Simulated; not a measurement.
**Collinear magnetic orders of GdSn3**

Wanted: the moments of GdSn3 and the energy of each order that was tried.

Program: an electronic-structure code. Level of theory: LDA with U = 4.8 eV on Gd f; plane-wave spin-polarised DFT, collinear, default PAW files, self-consistent single point. Results are calculated unless marked as measured.

In doubt: couplings from runs with rigid moments are approximate, which bears on exchange couplings and what follows from them.

## Step 1: The structure

The structure is cubic, space group Pm-3m (No. 221). The conventional cell has a = 4.670 Å, b = 4.670 Å, c = 4.670 Å, α = 90.00°, β = 90.00°, γ = 90.00°. Gd has 12 Sn at 3.30 Å nearest. Nearest to Sn lie 4 Gd at 3.30 Å and 8 Sn at 3.30 Å. Farther neighbours are not listed.

## Step 2: Run 1 (ferro +)

A self-consistent run from these starting moments shows which magnetic state they lead to.

All moments start parallel, the simplest order.

File input.yaml:

```yaml
crystal:
  lattice:
    - [4.67, 0.0, 0.0]
    - [0.0, 4.67, 0.0]
    - [0.0, 0.0, 4.67]
  atoms:
    - { symbol: Gd, position: [0.0, 0.0, 0.0], spin: 7.0 }
    - { symbol: Sn, position: [0.0, 0.5, 0.5] }
    - { symbol: Sn, position: [0.5, 0.0, 0.5] }
    - { symbol: Sn, position: [0.5, 0.5, 0.0] }
magnetization:
  spin_polarized: true
kpoints:
  mp_grid: { grid: [8, 8, 8] }
hamiltonian:
  xc: lda
  hubbard: { sites: [{ species: Gd, l: f, u_eff: 4.8 }] }
scf:
  occupations: { method: fermi_dirac, width: 0.1 }
  lower_state_search: "off"
checkpoint:
  write: ground.run
  compress: false
  write_wavefunctions: false
  write_every: 100000
```

The run is started by

```
$ dft run input.yaml --threads 2 --pin off --max-ram 5120MiB --backend cpu --events-out ev --progress --plain --runs-dir out
```

Numbers of over 12 decimals in the logs are rounded to 6 here.

Output:

```text
Gd: projections on atomic orbitals take those of the free atom [Kr 4d10] 4f7 5s2 5p6 5d1 6s2, of charge +0.00 (hamiltonian.pseudopotentials.projection_atoms); the dataset's partial waves leave at most 2.5e-4 of an orbital's norm unspanned inside its sphere
Sn: projections on atomic orbitals take those of the free atom [Kr] 4d10 5s2 5p2, of charge +0.00 (hamiltonian.pseudopotentials.projection_atoms); the dataset's partial waves leave at most 5.0e-6 of an orbital's norm unspanned inside its sphere
Engine: dft, aarch64-unknown-linux-gnu
Pseudopotentials: kind: paw
Pseudopotential: Gd, paw, valence charge 18, recommended cutoff 420 eV (normal), Gd.paw
Pseudopotential: Sn, paw, valence charge 14, recommended cutoff 420 eV (normal), Sn.paw
Functional definition: SPW92
  exchange = slater_x
  correlation = pw_c
Crystal: 4 atoms, lattice volume = 101.848 Å³
Basis set: ecut = 420 eV, 1935 PW (Γ)
Bands: 41, of which v1, the nominal top of the filled ones, is band 30 counted from 1 (29 counted from 0)
Symmetry: 48 space group operations
Space group: Pm-3m (ITA 221), of the structure as read, at distance tolerance 4.7e-5 Å
Magnetic group: BNS 221.92 (UNI 1594), of the structure as read, at distance tolerance 4.7e-5 Å
k-points: 35 of 512
Non-local potential: Gd, projectors of the file, l = 0: 3, l = 1: 2, l = 2: 2, l = 3: 3
Non-local potential: Sn, projectors of the file, l = 0: 2, l = 1: 2, l = 2: 2, l = 3: 2
PAW form: soft (Blöchl's): semilocal exchange-correlation on the pseudo side does not see the compensation charge
PAW frozen core: Gd, regenerated for the run's functional, and the local potential with it (the file was generated under x = pbe(κ = 0.804, μ = 0.219515), c = pbe(β = 0.066725))
PAW frozen core: Sn, regenerated for the run's functional, and the local potential with it (the file was generated under x = pbe(κ = 0.804, μ = 0.219515), c = pbe(β = 0.066725))
PAW one-centre angular grid: Gd, 590 points (default); XC on 64 Gauss nodes
PAW one-centre angular grid: Sn, 590 points (default); XC on 64 Gauss nodes
Initial density: superposition of atomic densities (chi_scale 0.1, normalization cell, long waves kept (reshape's long-wave potential 0.00 eV rms))
Starting moments: Σ|m| = 7 μB on 1 of 4 sites
Initial wavefunctions: pseudopotential atomic-orbital guess
Functional: x = slater, c = lda
SCF iter   1: F=—  HF=-26765.609293 eV  |F-HF|=—  |Δ(HF+E_count)|=         —  Δρ=1.50e-1 (↑1.42e-1 ↓1.50e-1)  dr2=3.56e0  dr2_m=1.96e1  M=7.290 μB ∫|m|=7.443 μB  β_m=1.00  ethr=3.10e-3  ⟨swp⟩=7.5  Hψ=11746  notcnv=0
preconditioner: auto → Kerker (q_TF=auto, 2.498 Å⁻¹)  [metal: Δε(μ)=0.011 eV  Ē_g=16.405 eV  σ=0.100 eV  W_gap=0.03  n_scr=26 (ndim 8)  ℏωp=28.0 eV  f_vac=0.000  D(μ)=3.15/eV (n_scr^D=26)]
spin=Collinear: Kerker preconditioning applied to the charge; magnetization (m = ρ↑ − ρ↓) channel mixes plain (no charge-response kernel on spin).
SCF iter   2: F=—  HF=-26762.152708 eV  |F-HF|=—  |Δ(HF+E_count)|=    3.46e0  Δρ=2.59e-2 (↑1.33e-2 ↓2.59e-2)  dr2=1.48e0  dr2_m=1.93e-1  M=7.185 μB ∫|m|=7.331 μB  β_m=1.00  ethr=3.10e-3  ⟨swp⟩=2.2  Hψ=6296  notcnv=0  defer=18
SCF iter   3: F=—  HF=-26764.346434 eV  |F-HF|=—  |Δ(HF+E_count)|=    2.19e0  Δρ=5.48e-3 (↑4.95e-3 ↓5.48e-3)  dr2=3.15e-1  dr2_m=7.77e-4  M=7.063 μB ∫|m|=7.208 μB  β_m=0.30  ethr=2.46e-3  ⟨swp⟩=2.7  Hψ=5495  notcnv=0  defer=18
SCF iter   4: F=—  HF=-26765.940518 eV  |F-HF|=—  |Δ(HF+E_count)|=    1.59e0  Δρ=4.76e-3 (↑4.03e-3 ↓4.76e-3)  dr2=3.98e-2  dr2_m=1.06e-2  M=7.099 μB ∫|m|=7.228 μB  β_m=1.00  ethr=5.24e-4  ⟨swp⟩=2.9  Hψ=6163  notcnv=0  defer=19
SCF iter   5: F=—  HF=-26766.617055 eV  |F-HF|=—  |Δ(HF+E_count)|=   6.77e-1  Δρ=1.74e-3 (↑1.59e-3 ↓1.74e-3)  dr2=2.01e-2  dr2_m=3.92e-4  M=7.103 μB ∫|m|=7.225 μB  β_m=1.00  ethr=6.63e-5  ⟨swp⟩=2.5  Hψ=6106  notcnv=0  defer=18
SCF iter   6: F=—  HF=-26766.999082 eV  |F-HF|=—  |Δ(HF+E_count)|=   3.82e-1  Δρ=1.01e-3 (↑1.01e-3 ↓9.02e-4)  dr2=5.82e-3  dr2_m=7.16e-5  M=7.103 μB ∫|m|=7.224 μB  β_m=0.30  ethr=3.35e-5  ⟨swp⟩=2.1  Hψ=5447  notcnv=0  defer=14
Mixer restart at iter 6: flushing history
spin-set hold released at iteration 6 (site moments contracting): the magnetisation degrees of freedom join the quasi-Newton model from the next iteration; the mixer history was flushed
SCF iter   7: F=—  HF=-26767.193852 eV  |F-HF|=—  |Δ(HF+E_count)|=   1.95e-1  Δρ=8.01e-4 (↑7.12e-4 ↓8.01e-4)  dr2=2.67e-3  dr2_m=1.36e-4  M=7.102 μB ∫|m|=7.223 μB  β_m=0.65  ethr=9.70e-6  ⟨swp⟩=2.0  Hψ=5062  notcnv=0  defer=14
SCF iter   8: F=—  HF=-26767.389986 eV  |F-HF|=—  |Δ(HF+E_count)|=   1.96e-1  Δρ=1.07e-3 (↑1.07e-3 ↓3.25e-4)  dr2=2.02e-3  dr2_m=2.10e-4  M=7.106 μB ∫|m|=7.223 μB  β_m=0.56  ethr=4.45e-6  ⟨swp⟩=2.5  Hψ=5607  notcnv=0  defer=14
SCF iter   9: F=—  HF=-26767.388762 eV  |F-HF|=—  |Δ(HF+E_count)|=   1.22e-3  Δρ=2.58e-4 (↑2.58e-4 ↓2.55e-4)  dr2=1.39e-4  dr2_m=4.54e-5  M=7.106 μB ∫|m|=7.223 μB  β_m=0.74  ethr=3.37e-6  ⟨swp⟩=2.0  Hψ=5328  notcnv=0  defer=12
SCF iter  10: F=—  HF=-26767.388755 eV  |F-HF|=—  |Δ(HF+E_count)|=   6.58e-6  Δρ=1.11e-4 (↑1.11e-4 ↓9.55e-5)  dr2=4.03e-5  dr2_m=5.20e-6  M=7.107 μB ∫|m|=7.224 μB  β_m=0.87  ethr=2.32e-7  ⟨swp⟩=1.9  Hψ=3940  notcnv=0  defer=12
SCF iter  11: F=—  HF=-26767.388748 eV  |F-HF|=—  |Δ(HF+E_count)|=   7.53e-6  Δρ=2.40e-5 (↑2.23e-5 ↓2.40e-5)  dr2=4.46e-6  dr2_m=4.94e-8  M=7.107 μB ∫|m|=7.224 μB  β_m=0.94  ethr=6.72e-8  ⟨swp⟩=2.3  Hψ=4621  notcnv=0  defer=12
SCF iter  12: F=—  HF=-26767.388747 eV  |F-HF|=—  |Δ(HF+E_count)|=   9.15e-7  Δρ=7.19e-6 (↑7.19e-6 ↓6.45e-6)  dr2=3.76e-7  dr2_m=1.21e-9  M=7.107 μB ∫|m|=7.225 μB  β_m=0.91  ethr=7.43e-9  ⟨swp⟩=2.0  Hψ=4959  notcnv=0  defer=12
SCF iter  13: F=-26767.388746 eV  HF=-26767.388747 eV  |F-HF|=2.61e-8  |Δ(HF+E_count)|=   8.60e-8  Δρ=2.18e-6 (↑1.90e-6 ↓2.18e-6)  dr2=2.87e-8  dr2_m=1.13e-9  M=7.107 μB ∫|m|=7.225 μB  ethr=1.67e-10  ⟨swp⟩=3.0  Hψ=6080  notcnv=0
SCF 1 converged in 13 iterations: F = -26767.388746 eV  dr2 = 2.87e-8
  greatest PAW one-centre occupation: 0.997 electrons in one spin orbital (limit 2), on the Gd atom at site 0 (counted from 0), in its partial waves of l = 0
SCF converged after 13 iterations
Magnetization: 7.1069 μB (33.5535 up, 26.4465 down)
Absolute magnetization: 7.2252 μB (∫|ρ↑−ρ↓|, with the PAW one-centre terms)
Spin contamination: 0.0793 ħ² per cell (⟨S²⟩ above its minimum at these occupations)
Per-site moments (μB) at R_I (Å): [(7.089305, 1.362153), (-0.013205, 1.362153), (-0.013205, 1.362153), (-0.013205, 1.362153)]
Free energy (F): -26767.388746 eV
Harris-Foulkes:  -26767.388747 eV  (|F-HF|=2.61e-8)
Internal energy: -26767.319253 eV  (E = F + TS)
E sigma→0 (E₀):  -26767.354000 eV
Entropy (-TS):   -0.069494 eV (-17.373 meV/atom)
Fermi energy:    12.912125 eV
--- Per-component energies (eV) ---
  E_band       = -210.389553
  E_kinetic    = 971.212103
  E_local      = -4243.258239  (includes V_loc(G=0)·N_el)
  E_nonlocal   = 208.915734
  E_hartree    = 2296.451647
  E_xc         = -1371.709948
  E_vxc        = -552.533566  (∫ρ·V_xc dr)
  E_hubbard    = 0.117239  (on-site DFT+U / exact-exchange correction)
  E_vhub       = -16.664640  (the Hubbard potential's part of the band-sum identity)
  E_paw        = -18228.179107  (= ΣΔE_a)
  E_vpaw       = -1170.958587  (= ΣTr[D̂ρ^β])
  E_aug_tail   = -0.000001  (compensation charges beyond the density's cutoff)
  E_ewald      = -6403.422407
  E_core_change = 2.553728  (= ΣΔE_core)
  E_smearing   = -0.069494  (= −TS)
  E_closure    = 0.000000  (closes the sum)
  Σ components = -26767.388746   (vs F -26767.388746, Δ=0.00e0)
Occupation matrices written to <dir>
```

It took 9.2 s on 2 threads of Arm Neoverse V2, shared host; peak memory 0.55 GiB.

In the SCF lines HF is the Harris–Foulkes energy and dr2 the Hartree energy of the density residual, in eV; the loop may stop once dr2 is under the threshold and the program's other checks hold. Hψ counts applications of the Hamiltonian.

Site moment by atom:

```csv
atom,site moment (μB)
Gd1,7.09
Sn2,-0.01
Sn3,-0.01
Sn4,-0.01
```

The run ends ferromagnetic, with moments up to 7.09 μB.

## Step 3: Order 2, typed as antiferro q=(1/2,1/2,1/2) +−

Wavevectors q are in fractions of the reciprocal vectors of the first cell as typed.

Opposed moments come next; the k mesh has the same density, so that energies compare.

The cell is doubled to 8 atoms to hold this order.

input.yaml, the sections that differ from step 2:

```yaml
crystal:
  lattice:
    - [9.34, 0.0, 0.0]
    - [4.67, 4.67, 0.0]
    - [4.67, 0.0, 4.67]
  atoms:
    - { symbol: Gd, position: [0.0, 0.0, 0.0], spin: 7.0 }
    - { symbol: Gd, position: [0.5, 0.0, 0.0], spin: -7.0 }
    - { symbol: Sn, position: [0.5, 0.5, 0.5] }
    - { symbol: Sn, position: [0.0, 0.5, 0.5] }
    - { symbol: Sn, position: [0.0, 0.0, 0.5] }
    - { symbol: Sn, position: [0.5, 0.0, 0.5] }
    - { symbol: Sn, position: [0.0, 0.5, 0.0] }
    - { symbol: Sn, position: [0.5, 0.5, 0.0] }
kpoints:
  mp_grid: { grid: [4, 8, 8] }
output:
  write_density: true
  write_potential: true
  elf: true
  volumetric_format: npy
# magnetization, hamiltonian, scf, checkpoint: as in step 2
```

Output:

```text
[...]
Crystal: 8 atoms, lattice volume = 203.695 Å³
Basis set: ecut = 420 eV, 3943 PW (Γ)
Bands: 81, of which v1, the nominal top of the filled ones, is band 60 counted from 1 (59 counted from 0)
[... 1 set-up line as in the run before ...]
[...]
k-points: 19 of 256
[...]
Starting moments: Σ|m| = 14 μB on 2 of 8 sites
Starting magnetic order: antiferromagnet; a translation exchanges its spin sublattices: spin-degenerate at every k-point
[...]
SCF iter   1: F=—  HF=-53531.352196 eV  |F-HF|=—  |Δ(HF+E_count)|=         —  Δρ=1.45e-1 (↑1.45e-1 ↓1.45e-1)  dr2=7.39e0  dr2_m=3.86e1  M=0.000 μB ∫|m|=15.000 μB  β_m=1.00  ethr=3.10e-3  ⟨swp⟩=6.4  Hψ=6094  notcnv=0  defer=2
[...]
SCF iter  14: F=-53534.788079 eV  HF=-53534.788079 eV  |F-HF|=6.68e-9  |Δ(HF+E_count)|=   6.48e-9  Δρ=7.69e-7 (↑7.69e-7 ↓7.69e-7)  dr2=9.01e-9  dr2_m=1.62e-11  M=0.000 μB ∫|m|=14.509 μB  ethr=5.34e-11  ⟨swp⟩=3.6  Hψ=3542  notcnv=0
SCF 1 converged in 14 iterations: F = -53534.788079 eV  dr2 = 9.01e-9
[...]
SCF converged after 14 iterations
Magnetization: 0.0000 μB (60.0000 up, 60.0000 down)
Absolute magnetization: 14.5084 μB (∫|ρ↑−ρ↓|, with the PAW one-centre terms)
[...]
Per-site moments (μB) at R_I (Å): [(7.111460, 1.362153), (-7.111460, 1.362153), (8.37913929994076e-16, 1.362153), (-8.37913929994076e-16, 1.362153), (7.979095924900746e-16, 1.362153), (-7.979095924900746e-16, 1.362153), (1.9931685751375307e-15, 1.362153), (-1.9931685751375307e-15, 1.362153)]
Free energy (F): -53534.788079 eV
[...]
Internal energy: -53534.647670 eV  (E = F + TS)
E sigma→0 (E₀):  -53534.717875 eV
Entropy (-TS):   -0.140409 eV (-17.551 meV/atom)
Fermi energy:    12.912377 eV
[...]
--- Band table (eV; the first three rows and the last of 38) ---
  k-point 0 ↑: bands = [... 56 lower, 9.9247, 9.9247, 13.7454, 14.1997, 14.1997, 14.1997, 14.2073, 14.2073, ... 17 higher]
  k-point 1 ↑: bands = [... 56 lower, 9.9575, 10.3396, 13.2564, 13.5050, 13.5050, 14.1197, 14.2182, 14.5790, ... 17 higher]
  k-point 2 ↑: bands = [... 56 lower, 10.1658, 11.1403, 12.0568, 12.9814, 12.9814, 14.2640, 14.4919, 14.5333, ... 17 higher]
  k-point 18 ↓: bands = [... 56 lower, 10.6937, 12.1926, 12.3200, 13.0680, 13.0680, 13.2544, 13.2544, 14.4676, ... 17 higher]
Occupation matrices written to <dir>
```

Wall time 16 s (2 threads); peak memory 0.91 GiB; 31 s of CPU time.

Site moment by atom:

| atom | site moment (μB) |
| --- | --- |
| Gd1 | 7.11 |
| Gd2 | -7.11 |
| Sn3 | 0.00 |
| Sn4 | 0.00 |
| Sn5 | 0.00 |
| Sn6 | 0.00 |
| Sn7 | 0.00 |
| Sn8 | 0.00 |

The run ends antiferromagnetic, with moments up to 7.11 μB, 1.32 meV an atom below the first run in free energy.

## Step 4: Run 3 (antiferro q=(0,0,1/2) +−)

A self-consistent run from these starting moments shows which magnetic state they lead to.

This order needs a doubled cell of 8 atoms.

This run holds the same structure in another cell (a 9.340 → 4.670 Å, b 6.604 → 4.670 Å, c 6.604 → 9.340 Å, α 60.0 → 90.0°, β 45.0 → 90.0°, γ 45.0 → 90.0°).

input.yaml, the sections that differ from step 3:

```yaml
crystal:
  lattice:
    - [4.67, 0.0, 0.0]
    - [0.0, 4.67, 0.0]
    - [0.0, 0.0, 9.34]
  atoms:
    - { symbol: Gd, position: [0.0, 0.0, 0.0], spin: 7.0 }
    - { symbol: Gd, position: [0.0, 0.0, 0.5], spin: -7.0 }
    - { symbol: Sn, position: [0.0, 0.5, 0.25] }
    - { symbol: Sn, position: [0.0, 0.5, 0.75] }
    - { symbol: Sn, position: [0.5, 0.0, 0.25] }
    - { symbol: Sn, position: [0.5, 0.0, 0.75] }
    - { symbol: Sn, position: [0.5, 0.5, 0.0] }
    - { symbol: Sn, position: [0.5, 0.5, 0.5] }
kpoints:
  mp_grid: { grid: [8, 8, 4] }
# magnetization, hamiltonian, scf, checkpoint: as in step 3
# output: removed
```

Output:

```text
[...]
Crystal: 8 atoms, lattice volume = 203.695 Å³
Basis set: ecut = 420 eV, 3919 PW (Γ)
Bands: 81, of which v1, the nominal top of the filled ones, is band 60 counted from 1 (59 counted from 0)
Symmetry: 16 space group operations
[...]
k-points: 45 of 256
[...]
Starting moments: Σ|m| = 14 μB on 2 of 8 sites
[...]
Free energy (F): -53534.801606 eV
[...]
Internal energy: -53534.663030 eV  (E = F + TS)
E sigma→0 (E₀):  -53534.732318 eV
Entropy (-TS):   -0.138576 eV (-17.322 meV/atom)
Fermi energy:    12.913907 eV
[...]
Occupation matrices written to <dir>
[key lines of the parts left out:]
SCF converged after 16 iterations
Magnetization: 0.0000 μB (60.0000 up, 60.0000 down)
```

Run time: 27 s. Hardware: 2 threads; peak memory 1.4 GiB.

Site moment by atom:

| atom | site moment (μB) |
| --- | --- |
| Gd1 | 7.13 |
| Gd2 | -7.13 |
| Sn3 | 0.00 |
| Sn4 | 0.00 |
| Sn5 | 0.00 |
| Sn6 | 0.00 |
| Sn7 | -0.01 |
| Sn8 | 0.01 |

The run ends antiferromagnetic, with moments up to 7.13 μB, 3.01 meV an atom below the first run in free energy.

## Step 5: Start 4: antiferro q=(0,1/2,1/2) +−

The cell is doubled to 8 atoms to hold this order.

This run holds the same structure in another cell (b 4.670 → 9.340 Å, c 9.340 → 6.604 Å, α 90.0 → 45.0°).

input.yaml, the sections that differ from step 4:

```yaml
crystal:
  lattice:
    - [4.67, 0.0, 0.0]
    - [0.0, 9.34, 0.0]
    - [0.0, 4.67, 4.67]
  atoms:
    - { symbol: Gd, position: [0.0, 0.0, 0.0], spin: 7.0 }
    - { symbol: Gd, position: [0.0, 0.5, 0.0], spin: -7.0 }
    - { symbol: Sn, position: [0.0, 0.0, 0.5] }
    - { symbol: Sn, position: [0.0, 0.5, 0.5] }
    - { symbol: Sn, position: [0.5, 0.75, 0.5] }
    - { symbol: Sn, position: [0.5, 0.25, 0.5] }
    - { symbol: Sn, position: [0.5, 0.25, 0.0] }
    - { symbol: Sn, position: [0.5, 0.75, 0.0] }
kpoints:
  mp_grid: { grid: [8, 4, 8] }
# magnetization, hamiltonian, scf, checkpoint: as in step 4
```

Output:

```text
[...]
Crystal: 8 atoms, lattice volume = 203.695 Å³
Basis set: ecut = 420 eV, 3935 PW (Γ)
Bands: 81, of which v1, the nominal top of the filled ones, is band 60 counted from 1 (59 counted from 0)
[... 1 set-up line as in the run before ...]
[...]
k-points: 45 of 256
[...]
Starting moments: Σ|m| = 14 μB on 2 of 8 sites
[...]
Free energy (F): -53534.793932 eV
[...]
Internal energy: -53534.653052 eV  (E = F + TS)
E sigma→0 (E₀):  -53534.723492 eV
Entropy (-TS):   -0.140880 eV (-17.610 meV/atom)
Fermi energy:    12.910043 eV
[...]
Occupation matrices written to <dir>
[key lines of the parts left out:]
SCF converged after 16 iterations
Magnetization: 0.0000 μB (60.0000 up, 60.0000 down)
```

It took 33 s on 2 threads; peak memory 1.4 GiB.

The run ends antiferromagnetic, with moments up to 7.12 μB, 2.05 meV an atom below the first run in free energy.

## Step 6: The states side by side

Lowest of the starts tried; no proof of the ground state. Ranking, by row:

| typed order | final state | order kept | energy over the lowest (meV an atom) | energy (meV a magnetic atom) | largest moment (μB) | net moment (μB a cell) | atoms |
| --- | --- | --- | --- | --- | --- | --- | --- |
| antiferro q=(0,0,1/2) +- | antiferromagnetic | yes | 0 | 0 | 7.13 | 0 | 8 |
| antiferro q=(0,1/2,1/2) +- | antiferromagnetic | yes | 0.959 | 3.837 | 7.118 | 0 | 8 |
| antiferro q=(1/2,1/2,1/2) +- | antiferromagnetic | yes | 1.691 | 6.763 | 7.111 | 0 | 8 |
| ferro + | ferromagnetic | yes | 3.014 | 12.06 | 7.089 | 7.107 | 4 |

## Step 7: Check by the couplings

Couplings from a run on the lowest state (rigid moments), the nearest shells, then any above a tenth of the largest J:

```csv
pair,distance (Å),mean J (meV),range within the shell (meV)
Gd–Gd,4.67,-0.0264,0.030
Gd–Gd,6.60,-0.565,0.022
Gd–Gd,8.09,-0.304,0
Gd–Gd,9.34,-0.0320,0.0075
```

With E = −Σ J e·e over ordered pairs, summed pair by pair out to 10.44 Å, the orders cost (meV a magnetic atom):

| typed order | self-consistent | from the couplings |
| --- | --- | --- |
| antiferro q=(0,0,1/2) +- | 0.0 | 0.0 |
| antiferro q=(0,1/2,1/2) +- | 3.8 | 4.6 |
| antiferro q=(1/2,1/2,1/2) +- | 6.8 | 8.2 |
| ferro + | 12.1 | 14.6 |

## Step 8: What came out

```json
{
 "lowest state found": "antiferromagnetic (typed antiferro q=(0,0,1/2) +−)",
 "largest site moment in that state": "7.13 μB",
 "net moment a cell in that state": "0 μB",
 "next state": "antiferromagnetic, 3.84 meV a magnetic atom higher"
}
```

In words: Of the runs that finished, the antiferromagnetic state from the start «antiferro q=(0,0,1/2) +−» lies lowest, with moments up to 7.13 μB, 3.8 meV a magnetic atom below the next, another antiferromagnetic state. The moments on Gd change by no more than 1 % between the orders, so they keep their size. A coupling run on the lowest state with moments reads a negative rotation (-2.2 meV a cell at q = (0.00, 0.20, 0.00) of its cell, a point of a coarse mesh), so another order, collinear or not, may lie lower; for orders in the ranking the self-consistent energies outweigh this reading. The couplings rank the orders as the self-consistent runs do; the largest miss is 2.57 meV, on an order at 12.1 meV. These are free energies at a smearing of 0.1 eV; extrapolated to zero width the step to the next state is 4.41 meV a magnetic atom.

**Limits.** Only free energies at a smearing of 0.1 eV are compared; with states at the Fermi level the differences shift at zero width. Only 4 distinct end states were reached, which is no proof of the ground state: further patterns and wavevectors are not in the ranking. The cell is a database entry; whether it is the phase that this substance takes at low temperature was not checked, so the results belong to this structure alone. The program's own search for lower states was off in the run that this rests on. The 4f shell is half filled, so it carries no orbital moment to first order.

[Logs and program files are shortened in this print: banners, set-up blocks, solver, clock and traceback lines can be left out without a mark of their own.]

[Logs are printed without paths, hosts, clocks, repeated set-up lines and the standing remarks that a program may print on its own settings, such as how far it seeks lower states.]

[Hosts, paths, dates, database ids (printed as entryN), source tags and the programs' standing remarks are cut or masked in the printed files.]

[Where a cell is said to come from a database of computed structures, the database is the Materials Project.]
